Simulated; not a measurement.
# Optical spectrum of InGaSeS (model structure), level by level, part 2 of 2

Aim: to see which settings the spectrum of InGaSeS (model structure) depends on, and what each costs. The cell was made here by substitution or stacking, whether or not such a phase is known.

DFT, PBE, plane-wave PAW, default files, scalar-relativistic, independent-particle optical response without local fields.

So far. Step 4 (Spin-orbit coupling): The static polarisability goes from 4.65 to 4.67 Å, the least direct gap goes from 1.73 to 1.71 eV, the onset goes from 2.22 to 2.12 eV and the strongest peak goes from 4.65 to 4.63 eV, at 7.3 times the base run's time.

### Step 7. Second-order susceptibility

The static χ(2) follows from first-order wave functions by the 2n+1 theorem, local fields included.

This step: DFT, PBE, plane-wave PAW, default files, scalar-relativistic, static second-order response by perturbation theory.

input.yaml

```yaml
crystal:
  lattice:
    - [3.867651437, 0.0, 0.0]
    - [-1.9338257185, 3.3494843974, 0.0]
    - [0.0, 0.0, 33.588101584]
  atoms:
    - { symbol: In, position: [0.6666666667, 0.3333333333, 0.3488505019] }
    - { symbol: Se, position: [0.0, 0.0, 0.2354187809] }
    - { symbol: Ga, position: [0.6666666667, 0.3333333333, 0.269868678] }
    - { symbol: S, position: [0.0, 0.0, 0.3846721241] }
  periodic: [true, true, false]
kpoints:
  mp_grid: { grid: [8, 8, 1] }
scf:
  occupations: { method: fixed }
hamiltonian:
  xc: pbe
  pseudopotentials: { kind: paw }
dielectric:
  raman: true
```

Launch:

```sh
> dft run input.yaml --threads 4 --pin off --max-ram 8192MiB --backend cpu --events-out ev --progress --plain --runs-dir out
```

Numbers of over 12 decimals in the logs are rounded to 6 here.

Output:

```text
Engine: dft, x86_64-unknown-linux-gnu
Pseudopotentials: kind: paw
Pseudopotential: In, paw, valence charge 13, recommended cutoff 420 eV (normal), In.paw
Pseudopotential: Se, paw, valence charge 16, recommended cutoff 420 eV (normal), Se.paw
Pseudopotential: Ga, paw, valence charge 13, recommended cutoff 420 eV (normal), Ga.paw
Pseudopotential: S, paw, valence charge 6, recommended cutoff 420 eV (normal), S.paw
Functional definition: PBE
  parameter kappa = 0.804
  parameter beta = 0.066725
  exchange = pbe_x(kappa = kappa, mu = beta*pi^2/3)
  correlation = pbe_c(beta = beta)
Crystal: 4 atoms, lattice volume = 435.122 Å³
Basis set: ecut = 420 eV, 8597 PW (Γ), exchange–correlation on 54×54×450 points (8 copies of the dense FFT grid, shifted against one another)
Bands: 29, of which v1, the nominal top of the filled ones, is band 24 counted from 1 (23 counted from 0)
Symmetry: 6 space group operations
k-points: 21 of 64 (irreducible under 2 space group operations, time reversal used)
Non-local potential: In, projectors of the file, l = 0: 2, l = 1: 2, l = 2: 2, l = 3: 2
Non-local potential: Se, projectors of the file, l = 0: 2, l = 1: 2, l = 2: 3, l = 3: 1
Non-local potential: Ga, projectors of the file, l = 0: 2, l = 1: 2, l = 2: 3, l = 3: 1
Non-local potential: S, projectors of the file, l = 0: 2, l = 1: 2, l = 2: 2
PAW form: soft (Blöchl's): semilocal exchange-correlation on the pseudo side does not see the compensation charge
PAW one-centre angular grid: In, 590 points (default); XC on 64 Gauss nodes
PAW one-centre angular grid: Se, 590 points (default); XC on 64 Gauss nodes
PAW one-centre angular grid: Ga, 590 points (default); XC on 64 Gauss nodes
PAW one-centre angular grid: S, 110 points (default); XC on 64 Gauss nodes
Initial density: superposition of atomic densities (neutral atoms: chi_scale 0, normalization atom), corrected by the library's trained network
Initial wavefunctions: pseudopotential atomic-orbital guess
Functional: x = pbe(κ = 0.804, μ = 0.219515), c = pbe(β = 0.066725)
SCF iter   1: F=—  HF=-15754.229370 eV  |F-HF|=—  |Δ(HF+E_count)|=         —  Δρ=1.34e-3  dr2=1.17e-1  ethr=1.77e-3  ⟨swp⟩=6.9  Hψ=2694  notcnv=0  defer=63
preconditioner: auto → Resta (q_TF=auto, 1.889 Å⁻¹)  ε∞=1.6  [insulator: Δε(μ)=1.706 eV  Ē_g=13.812 eV  n_scr=38 (ndim 8)  ℏωp=11.0 eV  f_vac=0.743  ε∞_Penn≈1.6  vacuum switching on, ρ_ref=1.4e-2 e/Å³]
SCF iter   2: F=—  HF=-15754.265351 eV  |F-HF|=—  |Δ(HF+E_count)|=   3.60e-2  Δρ=2.76e-3  dr2=4.67e-1  ethr=2.44e-4  ⟨swp⟩=4.7  Hψ=1388  notcnv=0  defer=63  recentre
SCF iter   3: F=—  HF=-15754.217031 eV  |F-HF|=—  |Δ(HF+E_count)|=   4.83e-2  Δρ=4.33e-4  dr2=2.60e-3  ethr=2.44e-4  ⟨swp⟩=4.2  Hψ=784  notcnv=0  defer=63
SCF iter   4: F=—  HF=-15754.217537 eV  |F-HF|=—  |Δ(HF+E_count)|=   5.06e-4  Δρ=2.05e-4  dr2=3.53e-4  ethr=5.41e-6  ⟨swp⟩=3.6  Hψ=1488  notcnv=0  defer=63
SCF iter   5: F=—  HF=-15754.217597 eV  |F-HF|=—  |Δ(HF+E_count)|=   6.00e-5  Δρ=1.05e-4  dr2=5.09e-5  ethr=7.36e-7  ⟨swp⟩=2.8  Hψ=1014  notcnv=0  defer=63
SCF iter   6: F=—  HF=-15754.217648 eV  |F-HF|=—  |Δ(HF+E_count)|=   5.16e-5  Δρ=1.99e-5  dr2=3.98e-6  ethr=1.06e-7  ⟨swp⟩=3.3  Hψ=1276  notcnv=0  defer=63
SCF iter   7: F=—  HF=-15754.217645 eV  |F-HF|=—  |Δ(HF+E_count)|=   2.68e-6  Δρ=9.87e-6  dr2=1.43e-6  ethr=8.29e-9  ⟨swp⟩=3.2  Hψ=1303  notcnv=0  defer=63
SCF iter   8: F=—  HF=-15754.217645 eV  |F-HF|=—  |Δ(HF+E_count)|=   1.20e-7  Δρ=4.06e-6  dr2=1.00e-7  ethr=2.97e-9  ⟨swp⟩=2.7  Hψ=932  notcnv=0  defer=63
SCF iter   9: F=—  HF=-15754.217645 eV  |F-HF|=—  |Δ(HF+E_count)|=   1.06e-7  Δρ=1.37e-6  dr2=6.78e-9  ethr=2.09e-10  ⟨swp⟩=2.8  Hψ=1189  notcnv=0  defer=63
SCF iter  10: F=—  HF=-15754.217645 eV  |F-HF|=—  |Δ(HF+E_count)|=   1.57e-8  Δρ=4.86e-7  dr2=1.13e-9  ethr=1.41e-11  ⟨swp⟩=3.0  Hψ=1394  notcnv=0  defer=63
SCF iter  11: F=-15754.217645 eV  HF=-15754.217645 eV  |F-HF|=7.77e-10  |Δ(HF+E_count)|=   4.58e-9  Δρ=1.32e-7  dr2=6.94e-11  ethr=1.00e-12  ⟨swp⟩=17.7  Hψ=3999  notcnv=0
SCF 1 converged in 11 iterations: F = -15754.217645 eV  dr2 = 6.94e-11
[...]
NSCF: frozen V_eff on 1 k-points
DFPT response loops at Γ: preconditioner auto → none (the input reference at scf.mixing.eps_inf says where Resta's filter doesn't serve); β = 0.50; Broyden in place of MSR1
── the response to a field inside a basis, on 16×16×2 k-points: an SCF that follows is theirs, and a resumed run solves both again ──
Bands: 25, of which v1, the nominal top of the filled ones, is band 24 counted from 1 (23 counted from 0)
k-points: 136
[...]
Eigensolver: Dense (136 Hₖ)
[...]
SCF 1 converged in 8 iterations: F = -15754.200546 eV  dr2 = 2.23e-11
DFPT response loops at Γ: mixed as the last ones told, above
DFPT response loops at Γ: mixed as the last ones told, above
```

Run time: 18 min. Hardware: 4 threads of Intel Xeon Platinum 8488C (Sapphire Rapids), shared host; peak memory 3.3 GiB.

The run was cut off at the time limit after its SCF cycle had converged; no result of it is taken.

### Step 8. What came out

| Quantity | Value |
| --- | --- |
| static polarisability along x | 4.65 Å |
| onset (0.5 % absorbance, or the direct gap if higher) | 2.22 eV |
| strongest absorbance peak | 4.65 eV |
| peak absorbance | 29.5 % |

**Reading.** The static polarisability changes by under 1 % in “spin-orbit coupling”. The absorbance passes 0.5 % only at 2.22 eV, 0.49 eV above the least direct gap: the lowest transitions are weak or forbidden for this polarisation, or few states take part. Excitons and phonon-assisted transitions are missing, and so are local fields; PBE gaps are as a rule too small, which pulls the onset down and the polarisability up. In the base run ε includes the program's bounded estimate of what the bands above those summed add. Spin-orbit coupling is left out of the base run although heavy atoms are present. In the base run the cell is 33.6 Å high, and the in-plane polarisability is (ε − 1) times that height over 4π; a run in another cell uses its own height. Besides steps told in other documents, this task had 2 steps that ran out of time; those not told in a step above aren't shown.

[Logs are printed without paths, hosts, clocks, repeated set-up lines and the standing remarks that a program may print on its own settings, such as how far it seeks lower states.]

[Hosts, paths, dates, database ids (printed as entryN), source tags and the programs' standing remarks are cut or masked in the printed files.]
